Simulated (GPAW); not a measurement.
Consider Mg2Ge (Fm-3m).

```cif
data_structure
_symmetry_space_group_name_H-M 'P 1'
_symmetry_Int_Tables_number 1
_cell_length_a 4.5099
_cell_length_b 4.5099
_cell_length_c 4.5099
_cell_angle_alpha 60.000
_cell_angle_beta 60.000
_cell_angle_gamma 60.000
_cell_volume 64.86
loop_
_atom_site_label
_atom_site_type_symbol
_atom_site_fract_x
_atom_site_fract_y
_atom_site_fract_z
_atom_site_occupancy
Ge1 Ge 0.00000 0.00000 0.00000 1
Mg2 Mg 0.75000 0.75000 0.75000 1
Mg3 Mg 0.25000 0.25000 0.25000 1
```

Absorber: atom 2, with 4 Ge at 2.76 Å and 6 Mg at 3.19 Å (10-fold, site symmetry -43m). Method: GPAW, revPBE, excited-electron core hole (neutral cell), 18-atom cell with 7.8 Å between holes, 3×3×3 k points, dipole transitions, Gaussian full width 0.9 eV up to 4 eV, rising linearly to 3.5 eV at 25 eV.

The database entry behind the starting cell differs from later determinations by our own check (0.1 to 0.3 % short, probably kX units), so it need not match the best structure at ambient conditions.

Q: What does the Mg K edge look like?

Main maxima up to 24 eV above the zero (height): 1.8 eV (1.77), 4.6 eV (1.09), 6.2 eV (1.09), 9.2 eV (1.66) and 23.8 eV (0.72). A K edge sees empty p states on the absorber. The total-energy difference is 1315.28 eV. One term is added: -12.99 eV, since the hole is spin-paired here and a spin-polarised one costs that much less in the free atom (computed apart). The photon energy is then 1302.29 eV. The tabulated edge of the element is 1303 eV. The functional leaves an error of a few eV in such absolute values.

The Mg K spectrum (energy from the lowest empty level; intensity scaled to a mean of 1 over the first 20 eV):

| E (eV) | intensity |
| --- | --- |
| -2.00 | 0.00 |
| -1.25 | 0.00 |
| -0.50 | 0.05 |
| 0.25 | 0.53 |
| 1.00 | 1.10 |
| 1.75 | 1.76 |
| 2.50 | 1.38 |
| 3.25 | 0.98 |
| 4.00 | 1.01 |
| 4.75 | 1.07 |
| 5.50 | 0.94 |
| 6.25 | 1.09 |
| 7.00 | 0.94 |
| 7.75 | 0.89 |
| 8.50 | 1.35 |
| 9.25 | 1.65 |
| 10.00 | 1.36 |
| 10.75 | 1.20 |
| 11.50 | 1.13 |
| 12.25 | 1.04 |
| 13.00 | 0.92 |
| 13.75 | 0.83 |
| 14.50 | 0.79 |
| 15.25 | 0.76 |
| 16.00 | 0.72 |
| 16.75 | 0.70 |
| 17.50 | 0.70 |
| 18.25 | 0.69 |
| 19.00 | 0.64 |
| 19.75 | 0.58 |
| 20.50 | 0.54 |
| 21.25 | 0.54 |
| 22.00 | 0.59 |
| 22.75 | 0.67 |
| 23.50 | 0.72 |
| 24.25 | 0.71 |
| 25.00 | 0.65 |
| 25.75 | 0.58 |
| 26.50 | 0.53 |
| 27.25 | 0.53 |
| 28.00 | 0.56 |
| 28.75 | 0.61 |
| 29.50 | 0.66 |
| 30.25 | 0.70 |
| 31.00 | 0.74 |

The mesh is coarse (0.32 Å⁻¹ between points), so small maxima may be mesh ripples. The structure is a published determination, not relaxed.

Run times and hardware (GPAW, revPBE, Mg2Ge, cutoff 430 eV), all on 4 MPI ranks of Arm Neoverse V2, shared host:

| run | atoms | k-mesh | spectrum's k-mesh | empty bands | core hole | wall time |
| --- | --- | --- | --- | --- | --- | --- |
| SCF | 3 | 7×7×7 | – | – | – | 4.7 s |
| core-level spectrum | 18 | 3×3×3 | 3×3×3 | 234 | XCH | 4.8 min |

[Banner, clock and machine lines of the logs are left out without a mark of their own.]

[Logs are printed without paths, hosts, clocks, repeated set-up lines and the standing remarks that a program may print on its own settings, such as how far it seeks lower states.]

[Hosts, paths, dates, database ids (printed as entryN), source tags and the programs' standing remarks are cut or masked in the printed files.]

[Lists of maxima count a maximum above −3 eV only where it reaches 4 % of the highest in the window and stands out from its surroundings by 2 % of it (1.5 % where it reaches 55 %); shoulders and weaker maxima are passed over, and of the rest the first, up to two pre-edge ones and the few strongest are named.]
